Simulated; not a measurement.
# The gap of SnS2 (P6_3mc): a ladder of methods and an error budget

The study climbs from cheap functionals to G0W0 on SnS2 (P6_3mc) and then asks what each convergence step is worth.

Method: density functionals, hybrids, G0W0, plane waves, PAW.

**1. The starting structure**

Symmetry: P6_3mc, No. 186, hexagonal system. The conventional cell has a = 3.676 Å, b = 3.676 Å, c = 12.339 Å, α = 90.00°, β = 90.00°, γ = 120.00°. Sn has 6 S at 2.58 Å nearest. Nearest to S lie 3 Sn at 2.58 Å. Nearest to S lie 3 Sn at 2.58 Å. Farther neighbours and most contacts between anions are not listed.

The start is a structure from the Materials Project. This is not the form that SnS2 usually takes at ambient conditions. The default PAW set here is soft_2. Its files were made with PBE.

**2. Relaxing the structure**

A relaxation at this level of theory: leftover forces would pass straight into the levels.

This step: DFT, LDA, plane waves, PAW.

The input, input.yaml:

```yaml
crystal:
  lattice:
    - [3.6758468805, 0.0, 0.0]
    - [-1.8379234402, 3.1833767789, 0.0]
    - [0.0, 0.0, 12.33894862]
  atoms:
    - { symbol: Sn, position: [0.33333333, 0.66666667, 0.62501007] }
    - { symbol: Sn, position: [0.66666667, 0.33333333, 0.12501007] }
    - { symbol: S, position: [0.66666667, 0.33333333, 0.74340412] }
    - { symbol: S, position: [0.33333333, 0.66666667, 0.24340412] }
    - { symbol: S, position: [0.0, 0.0, 0.00658781] }
    - { symbol: S, position: [0.0, 0.0, 0.50658781] }
kpoints:
  mp_grid: { grid: [6, 6, 2] }
hamiltonian:
  xc: lda
scf:
  occupations: { method: fermi_dirac, width: 0.02 }
relax:
  f_tol: 0.01
  max_steps: 80
  cell: {}
output:
  write_density: true
  write_potential: true
  elf: true
  volumetric_format: npy
```

The run is started by

```console
> dft run input.yaml --threads 3 --pin off --max-ram 92160MiB --backend cuda --events-out ev --progress --plain --runs-dir out --devices 1 --max-vram 13GiB
```

Numbers of over 12 decimals in the logs are rounded to 6 here.

The log of the run:

```text
GPUs: using 1 of 1 available (devices: 1).
Engine: dft, x86_64-unknown-linux-gnu
Pseudopotentials: kind: paw
Pseudopotential: Sn, paw, valence charge 14, recommended cutoff 420 eV (normal), Sn.paw
Pseudopotential: S, paw, valence charge 6, recommended cutoff 420 eV (normal), S.paw
Functional definition: SPW92
  exchange = slater_x
  correlation = pw_c
device memory: the entry about to start is reckoned to put 1.3 GiB on a device that reports 77.8 GiB free (of which the cap on the GPU budget leaves the run 13.0 GiB)
GPU FFT provider: cuFFT
GPU libraries: cuBLAS 13.8.2, cuFFT 12.4.0, cuSOLVER 12.3.4
Crystal: 6 atoms, lattice volume = 144.386 Å³
Basis set: ecut = 420 eV, 2837 PW (Γ)
Bands: 32, of which v1, the nominal top of the filled ones, is band 26 counted from 1 (25 counted from 0)
Symmetry: 12 space group operations
Space group: P63mc (ITA 186), of the structure as read, at distance tolerance 5.2e-5 Å
k-points: 14 of 72
Non-local potential: Sn, projectors of the file, l = 0: 2, l = 1: 2, l = 2: 2, l = 3: 2
Non-local potential: S, projectors of the file, l = 0: 2, l = 1: 2, l = 2: 2
PAW form: soft (Blöchl's): semilocal exchange-correlation on the pseudo side does not see the compensation charge
PAW frozen core: Sn, regenerated for the run's functional, and the local potential with it (the file was generated under x = pbe(κ = 0.804, μ = 0.219515), c = pbe(β = 0.066725))
PAW frozen core: S, regenerated for the run's functional, and the local potential with it (the file was generated under x = pbe(κ = 0.804, μ = 0.219515), c = pbe(β = 0.066725))
PAW one-centre angular grid: Sn, 590 points (default); XC on 64 Gauss nodes
PAW one-centre angular grid: S, 110 points (default); XC on 64 Gauss nodes
Initial density: superposition of atomic densities (neutral atoms: chi_scale 0, normalization atom), corrected by the library's trained network
Initial wavefunctions: pseudopotential atomic-orbital guess
GPU buffer pool allocated for 56250 grid points (all kernels)
GPU transforms: local potential and band sums: pruned to the plane-wave sphere, on 25×25×90
Functional: x = slater, c = lda
SCF iter   1: F=—  HF=-15239.526037 eV  |F-HF|=—  |Δ(HF+E_count)|=         —  Δρ=7.44e-3  dr2=7.93e-2  ethr=1.77e-3  ⟨swp⟩=7.8  Hψ=2301  notcnv=0
preconditioner: auto → Resta (q_TF=auto, 2.301 Å⁻¹)  ε∞=3.1  [insulator: Δε(μ)=1.178 eV  Ē_g=15.339 eV  σ=0.020 eV  W_gap=1.00  n_scr=38 (ndim 8)  ℏωp=22.3 eV  f_vac=0.051  D(μ)=0.00/eV (n_scr^D=0)  ε∞_Penn≈3.1]
SCF iter   2: F=—  HF=-15239.503692 eV  |F-HF|=—  |Δ(HF+E_count)|=   2.23e-2  Δρ=3.21e-3  dr2=1.01e-2  ethr=1.52e-4  ⟨swp⟩=2.9  Hψ=726  notcnv=0  defer=28
[...]
SCF converged after 6 iterations
Free energy (F): -15239.583580 eV
Harris-Foulkes:  -15239.583580 eV  (|F-HF|=2.18e-11)
Internal energy: -15239.583580 eV  (E = F + TS)
E sigma→0 (E₀):  -15239.583580 eV
Fermi energy:    7.396734 eV
--- Per-component energies (eV) ---
  E_band       = -223.519291
  E_kinetic    = 806.701432
  E_local      = -3017.105499  (includes V_loc(G=0)·N_el)
  E_nonlocal   = 66.712602
  E_hartree    = 1608.096823
  E_xc         = -1140.108177
  E_vxc        = -545.405261  (∫ρ·V_xc dr)
  E_paw        = -10276.770688  (= ΣΔE_a)
  E_vpaw       = -750.616025  (= ΣTr[D̂ρ^β])
  E_aug_tail   = 0.000005  (compensation charges beyond the density's cutoff)
  E_ewald      = -3288.572664
  E_core_change = 1.462587  (= ΣΔE_core)
  E_smearing   = -0.000000  (= −TS)
  E_closure    = -0.000000  (closes the sum)
  Σ components = -15239.583580   (vs F -15239.583580, Δ=0.00e0)
--- Forces (eV/Å), atoms counted from 1 ---
  atom   1  Sn     0.00000000     0.00000000    -0.00065515
  atom   2  Sn    -0.00000000    -0.00000000    -0.00065515
  atom   3  S      0.00000000     0.00000000     0.00146143
  atom   4  S     -0.00000000    -0.00000000     0.00146143
  atom   5  S      0.00000000     0.00000000    -0.00080029
  atom   6  S     -0.00000000    -0.00000000    -0.00080029
  max |Σ_I F_I| component: 1.20e-5 eV/Å
--- Stress (GPa, compression-positive) ---
        0.006050       0.000000      -0.000000
        0.000000       0.006050       0.000000
       -0.000000       0.000000      -0.017332
  P = ⅓ Tr σ = -0.0017 GPa (-0.017 kbar)
--- Band table (eV; the first three rows and the last of 14) ---
  k-point 0: bands = [... 22 lower, 6.4243, 6.6213, 6.6213, 6.9785, 8.5697, 9.9365, 10.2209, 10.4249, ... 2 higher]
  k-point 1: bands = [... 22 lower, 6.5408, 6.5408, 6.5408, 6.5408, 9.4229, 9.4229, 10.3138, 10.3138, ... 2 higher]
  k-point 2: bands = [... 22 lower, 5.6658, 6.4506, 6.7610, 6.9382, 9.4693, 9.6820, 11.1318, 11.4145, ... 2 higher]
  k-point 13: bands = [... 22 lower, 5.9191, 5.9191, 5.9245, 5.9245, 9.1825, 9.1825, 12.7071, 12.7071, ... 2 higher]
--- Relaxed structure (7 steps of the walk, 6 accepted, 1 SCFs on fresh bases) ---
  F+E_penalty+E_count = -15239.58357997 eV   max|allowed force component| = 1.459e-3 eV/Å   (the final SCF, on the basis selected at the relaxed cell)
  cell:  # Å, volume = 130.6478 Å³
    - [3.632952, -2.8530678748662526e-11, 0]
    - [-1.816476, 3.146229, 0]
    - [0, 0, 11.430151]
  atoms:
    - { symbol: Sn, position: [0.333333, 0.666667, 0.625104] }
    - { symbol: Sn, position: [0.666667, 0.333333, 0.125104] }
    - { symbol: S, position: [0.666667, 0.333333, 0.753237] }
    - { symbol: S, position: [0.333333, 0.666667, 0.253237] }
    - { symbol: S, position: [0, 0, -0.00333952] }
    - { symbol: S, position: [0, 0, 0.496660] }
```

Wall time 14 s (1 × NVIDIA H100 80GB HBM3 (shared by 6 runs) with 3 threads of AMD EPYC 7R13 (Zen 3), shared host); peak memory 0.96 GiB; 6.8 s of CPU time.

Step by step:

```csv
step,energy less that of the first step (eV),largest force component (eV/Å),pressure (GPa),volume (Å³)
1,0.0000,0.0685,-2.23,144.39
2,-0.0025,0.2533,1.19,129.58
3,-0.0510,0.0161,-0.72,138.63
4,-0.0733,0.0375,0.09,133.98
5,-0.0827,0.0248,0.73,128.84
6,-0.0852,0.0616,-0.25,130.95
7,-0.0858,0.0006,0.00,130.65
8*,-0.0828,0.0015,0.00,130.65
```

Relaxation steps marked * repeat the geometry before them on a plane-wave basis chosen anew for their cell, so energy and pressure can jump there. Relaxation step 2 was tried and not accepted.

Forces are held to the 12 operations that the run works with; a distortion that breaks them can't arise in this run.

```csv
"conventional cell, symmetrised",before,after,change
a (Å),3.676,3.633,-1.2 %
b (Å),3.676,3.633,-1.2 %
c (Å),12.339,11.430,-7.4 %
volume (Å³/atom),24.06,21.77,-9.5 %
```

The atoms that moved most (Å, as changes of fractional coordinates times the final cell):

```csv
atom,dx,dy,dz,length
S5,0.000,0.000,-0.113,0.113
S6,0.000,0.000,-0.113,0.113
S4,0.000,0.000,0.112,0.112
S3,0.000,0.000,0.112,0.112
```

Final coordinates:

```cif
data_structure
_symmetry_space_group_name_H-M 'P 1'
_symmetry_Int_Tables_number 1
_cell_length_a 3.6330
_cell_length_b 3.6330
_cell_length_c 11.4302
_cell_angle_alpha 90.000
_cell_angle_beta 90.000
_cell_angle_gamma 120.000
_cell_volume 130.65
loop_
_atom_site_label
_atom_site_type_symbol
_atom_site_fract_x
_atom_site_fract_y
_atom_site_fract_z
_atom_site_occupancy
Sn1 Sn 0.33333 0.66667 0.62510 1
Sn2 Sn 0.66667 0.33333 0.12510 1
S3 S 0.66667 0.33333 0.75324 1
S4 S 0.33333 0.66667 0.25324 1
S5 S 0.00000 0.00000 0.99666 1
S6 S 0.00000 0.00000 0.49666 1
```

**3. LDA bands**

Levels along a band path, at the cheap level, show where the edges lie and whether the meshes to come will hold them.

The input, input.yaml:

```yaml
crystal:
  lattice:
    - [3.6329521129, 0.0, 0.0]
    - [-1.8164760564, 3.1462288205, 0.0]
    - [0.0, 0.0, 11.4301507373]
  atoms:
    - { symbol: Sn, position: [0.3333333333, 0.6666666667, 0.6251043855] }
    - { symbol: Sn, position: [0.6666666667, 0.3333333333, 0.1251043855] }
    - { symbol: S, position: [0.6666666667, 0.3333333333, 0.7532371345] }
    - { symbol: S, position: [0.3333333333, 0.6666666667, 0.2532371345] }
    - { symbol: S, position: [0.0, 0.0, -0.00333952] }
    - { symbol: S, position: [0.0, 0.0, 0.49666048] }
kpoints:
  mp_grid: { grid: [12, 12, 2] }
  band_path:
    path:
      - [[0.0, 0.0, 0.0], [0.5, 0.0, 0.0], [0.33333333, 0.33333333, 0.0], [0.0, 0.0, 0.0], [0.0, 0.0, 0.5], [0.5, 0.0, 0.5], [0.33333333, 0.33333333, 0.5], [0.0, 0.0, 0.5]]
      - [[0.5, 0.0, 0.5], [0.5, 0.0, 0.0]]
      - [[0.33333333, 0.33333333, 0.5], [0.33333333, 0.33333333, 0.0]]
    npoints: 10
hamiltonian:
  xc: lda
scf:
  occupations: { method: fermi_dirac, width: 0.02 }
  n_extra_bands: 6
output:
  eigenvalues: true
  write_density: true
  write_potential: true
  elf: true
  volumetric_format: npy
```

The log of the run:

```text
[...]
GPUs: using 1 of 1 available (devices: 1).
[...]
GPU FFT provider: cuFFT
GPU libraries: cuBLAS 13.8.2, cuFFT 12.4.0, cuSOLVER 12.3.4
Crystal: 6 atoms, lattice volume = 130.648 Å³
Basis set: ecut = 420 eV, 2499 PW (Γ)
Bands: 32, of which v1, the nominal top of the filled ones, is band 26 counted from 1 (25 counted from 0)
Symmetry: 12 space group operations
[...]
k-points: 38 of 288
[...]
GPU buffer pool allocated for 50000 grid points (all kernels)
[...]
SCF iter   1: F=—  HF=-15239.624117 eV  |F-HF|=—  |Δ(HF+E_count)|=         —  Δρ=8.04e-3  dr2=8.73e-2  ethr=1.77e-3  ⟨swp⟩=7.2  Hψ=5655  notcnv=0
[...]
SCF iter   7: F=-15239.598048 eV  HF=-15239.598048 eV  |F-HF|=3.25e-8  |Δ(HF+E_count)|=  1.13e-10  Δρ=4.10e-6  dr2=4.27e-8  ethr=1.92e-10  ⟨swp⟩=8.1  Hψ=3465  notcnv=0
SCF 1 converged in 7 iterations: F = -15239.598048 eV  dr2 = 4.27e-8
[...]
NSCF: frozen V_eff on 93 k-points
SCF converged after 7 iterations
Free energy (F): -15239.598048 eV
[...]
Internal energy: -15239.598048 eV  (E = F + TS)
E sigma→0 (E₀):  -15239.598048 eV
Fermi energy:    7.416925 eV
[...]
--- Band table (eV; the first three rows and the last of 38) ---
  k-point 0: bands = [... 22 lower, 6.4214, 6.6184, 6.6184, 6.9760, 8.5684, 9.9352, 10.2204, 10.4245, ... 2 higher]
  k-point 1: bands = [... 22 lower, 6.5379, 6.5379, 6.5379, 6.5379, 9.4215, 9.4215, 10.3134, 10.3134, ... 2 higher]
  k-point 2: bands = [... 22 lower, 6.2811, 6.4723, 6.7034, 6.9840, 9.0737, 9.9025, 10.6514, 10.8398, ... 2 higher]
  k-point 37: bands = [... 22 lower, 5.9168, 5.9168, 5.9223, 5.9223, 9.1808, 9.1808, 12.7057, 12.7057, ... 2 higher]
```

Elapsed: 7.4 s, on 1 × NVIDIA H100 80GB HBM3 (shared by 6 runs) with 3 threads; peak memory 0.94 GiB; 5.6 s of CPU time.

Reading the cycles: dr2 is the Hartree energy of the density residual (eV), the measure of convergence; HF is the Harris–Foulkes estimate of the energy, which meets the free energy F at convergence.

Numbers from this step:

- filled bands: 26
- gap: 0.8393 eV
- valence top at: k = (0.033, 0.033, 0.000)
- conduction bottom at: M
- least direct gap: 1.248 eV

The gap is indirect, with the least direct gap 0.41 eV higher.

Electronic bands along the path, in eV, zero at the top of the highest nominally filled band:

```csv
point,band 23,band 24,band 25,band 26,band 27,band 28,band 29,band 30
Γ,-0.56,-0.37,-0.37,-0.01,1.58,2.95,3.24,3.44
halfway,-1.66,-0.65,-0.26,-0.17,1.93,2.40,4.32,4.82
M,-1.14,-0.90,-0.48,-0.41,0.84,1.36,4.07,4.44
halfway,-1.42,-1.40,-0.64,-0.58,1.83,2.08,4.95,5.32
K,-1.77,-1.21,-1.21,-0.40,2.41,2.41,4.98,5.46
halfway,-1.33,-1.11,-0.90,-0.19,2.29,2.71,5.11,5.24
Γ,-0.56,-0.37,-0.37,-0.01,1.58,2.95,3.24,3.44
halfway,-0.52,-0.43,-0.39,-0.39,1.91,2.82,3.26,3.40
A,-0.45,-0.45,-0.45,-0.45,2.44,2.44,3.33,3.33
halfway,-0.66,-0.66,-0.44,-0.44,2.16,2.16,4.58,4.58
L,-1.10,-1.10,-0.65,-0.65,1.30,1.30,4.16,4.16
halfway,-1.36,-1.36,-0.76,-0.76,2.00,2.00,5.15,5.15
H,-1.07,-1.07,-1.06,-1.06,2.20,2.20,5.72,5.72
halfway,-1.44,-1.44,-0.31,-0.31,2.51,2.51,5.00,5.00
A,-0.45,-0.45,-0.45,-0.45,2.44,2.44,3.33,3.33
jump to L,-1.10,-1.10,-0.65,-0.65,1.30,1.30,4.16,4.16
halfway,-1.22,-0.82,-0.71,-0.48,1.01,1.39,4.10,4.32
M,-1.14,-0.90,-0.48,-0.41,0.84,1.36,4.07,4.44
jump to H,-1.07,-1.07,-1.06,-1.06,2.20,2.20,5.72,5.72
halfway,-1.55,-1.14,-1.14,-0.60,2.30,2.30,5.23,5.59
K,-1.77,-1.21,-1.21,-0.40,2.41,2.41,4.98,5.46
```

Valence density in the ac plane at fractional y = 0.333, with atoms of Sn and S within 0.2 Å of it. It is the smooth field of the valence electrons, not physical close to the nuclei.

Ten steps, logarithmic in the rise over the least value, from '0' (0 e/Å³) to '9' (13 e/Å³), each cell a mean:
```
22222110000011
11111100000000
00000000011000
00000112233211
10001234444432
21011244433443
21112244444443
22222233344332
22222222222212
22332211000111
23332210000011
23332210000011
22222110000001
11111100000000
00000000000000
01110000000000
11221100000001
22222211111111
22222222222222
22222234676542
21111247999753
21112246898753
22222223455432
22222211111112
```
Columns run along a (3.6 Å), rows up along c (11.4 Å). Atoms in or near the plane, at fractional coordinates: Sn at (0.67, 0.13), S at (0.67, 0.75).

ELF in the ac plane at fractional y = 0.333, with atoms of Sn and S within 0.2 Å of it. It is the smooth field of the valence electrons, not physical close to the nuclei.

Ten even steps from '0' (0.00) to '9' (0.88), each cell a mean:
```
78887531000124
46765310000012
11211001333210
10001368999874
41003799999998
62114898412799
53124798634898
32223578888876
22222233444432
33333211000112
56665421000013
78887631000024
78887531000024
45665310000012
01111000000000
22222100000001
67776421000013
78887642111135
67777542222235
44444332211223
22122221000022
32222222000122
56665432222234
77887642222235
```
Columns run along a (3.6 Å), rows up along c (11.4 Å). Atoms in or near the plane, at fractional coordinates: Sn at (0.67, 0.13), S at (0.67, 0.75).

**4. LDA+SOC**

Spin-orbit coupling can split or shift the edges; a non-collinear run measures by how much.

This step: DFT, LDA with spin-orbit coupling, plane waves, PAW.

input.yaml, the sections that differ from step 3:

```yaml
kpoints:
  mp_grid: { grid: [12, 12, 2] }
  band_path:
    path:
      - [0.0, 0.0, 0.0]
      - [0.5, 0.0, 0.0]
      - [0.33333333, 0.33333333, 0.0]
      - [0.0, 0.0, 0.5]
      - [0.5, 0.0, 0.5]
      - [0.33333333, 0.33333333, 0.5]
      - [0.033333333, 0.033333333, 0.0]
    npoints: 1
scf:
  occupations: { method: fermi_dirac, width: 0.02 }
  n_extra_bands: 12
magnetization:
  noncollinear: true
  spin_orbit: true
output:
  eigenvalues: true
# crystal, hamiltonian: as in step 3
```

The log of the run:

```text
[...]
GPUs: using 1 of 1 available (devices: 1).
[...]
non-collinear run that drives no moment, with spin-orbit: no starting moment large enough to seed its density (crystal.atoms[].spin), no starting occupations that ask for one, no magnetisation constraint and no magnetic field, so the semilocal B_xc is pinned to zero
[...]
GPU FFT provider: cuFFT
[...]
k-point 0: bands = [... 48 lower, 6.6406, 6.6406, 6.9805, 6.9805, 8.5717, 8.5717, 9.9384, 9.9384, ... 8 higher]
  k-point 1: bands = [... 48 lower, 6.5628, 6.5628, 6.5628, 6.5628, 9.4236, 9.4236, 9.4236, 9.4236, ... 8 higher]
  k-point 2: bands = [... 48 lower, 6.7009, 6.7011, 6.9846, 6.9876, 9.0756, 9.0774, 9.8964, 9.9053, ... 8 higher]
  k-point 37: bands = [... 48 lower, 5.9251, 5.9251, 5.9277, 5.9277, 9.1769, 9.1769, 9.1870, 9.1870, ... 8 higher]
[key lines of the parts left out:]
SCF converged after 8 iterations
Magnetization: |M| = 0.0000 μB,  M = (+0.0000, +0.0000, +0.0000) μB
Free energy (F): -15243.716387 eV
Fermi energy:    7.419180 eV
```

Elapsed: 9.1 s, on 1 × NVIDIA H100 80GB HBM3 (shared by 6 runs) with 3 threads; peak memory 0.94 GiB.

This step gave:

| Property | Result |
| --- | --- |
| gap | 0.8380 eV |
| valence top at | k = (0.033, 0.033, 0.000) |
| conduction bottom at | M |
| least direct gap | 1.247 eV |

The gap is that of LDA.

**5. HSE06**

The screened hybrid is the usual rung above semilocal functionals: a quarter of exact exchange, cut off beyond a few ångström.

This step: DFT, HSE06, plane waves, PAW.

input.yaml, as its differences from that of step 4:

```diff
@@ -13,3 +13,3 @@
 kpoints:
-  mp_grid: { grid: [12, 12, 2] }
+  mp_grid: { grid: [6, 6, 2] }
   band_path:
@@ -25,9 +25,6 @@
 hamiltonian:
-  xc: lda
+  xc: hse06
 scf:
-  occupations: { method: fermi_dirac, width: 0.02 }
-  n_extra_bands: 12
-magnetization:
-  noncollinear: true
-  spin_orbit: true
+  occupations: { method: fixed }
+  n_extra_bands: 6
 output:
```

The log of the run:

```text
[...]
GPUs: using 1 of 1 available (devices: 1).
[...]
davidson cushion auto → on  (no smearing: the cushion is to keep the highest requested band from converging to the state above it; pin scf.eigensolver.cushion to override)
[...]
GPU FFT provider: cuFFT
GPU libraries: cuBLAS 13.8.2, cuFFT 12.4.0, cuSOLVER 12.3.4
Crystal: 6 atoms, lattice volume = 130.648 Å³
Basis set: ecut = 420 eV, 2499 PW (Γ)
[...]
Fermi energy:    6.568501 eV
[...]
--- Band table (eV; the first three rows and the last of 14) ---
  k-point 0: bands = [... 22 lower, 6.0372, 6.2469, 6.2469, 6.5685, 9.3822, 10.7248, 10.9824, 11.2091, ... 2 higher]
  k-point 1: bands = [... 22 lower, 6.1615, 6.1615, 6.1615, 6.1615, 10.1762, 10.1762, 11.0853, 11.0853, ... 2 higher]
  k-point 2: bands = [... 22 lower, 5.2326, 6.0739, 6.4001, 6.5317, 10.2205, 10.4364, 11.9818, 12.2517, ... 2 higher]
  k-point 13: bands = [... 22 lower, 5.4836, 5.4836, 5.4851, 5.4851, 9.9089, 9.9089, 13.6297, 13.6297, ... 2 higher]
[key lines of the parts left out:]
Free energy (F): -15669.221758 eV
```

Run time: 29 s. Hardware: 1 × NVIDIA H100 80GB HBM3 (shared by 6 runs) with 3 threads; peak memory 1.3 GiB; 39 s of CPU time.

This step gave:

```
gap                  : 1.888 eV
valence top at       : k = (0.033, 0.033, 0.000)
conduction bottom at : M
least direct gap     : 2.270 eV
```

The gap stands +1.05 eV against LDA.

[end of part 1 of 3]

[Paths, hosts, dates, memory and timing lines, banners, echoed tables and standing remarks are left out of the program output.]

[Logs are printed without paths, hosts, clocks, repeated set-up lines and the standing remarks that a program may print on its own settings, such as how far it seeks lower states.]

[Runs of the session that timed out or met a known fault of the program may be left out.]

[Cells called generated may have been cut or substituted from an entry of the Crystallography Open Database or the Materials Project.]

[Hosts, paths, dates, database ids (printed as entryN), source tags and the programs' standing remarks are cut or masked in the printed files.]
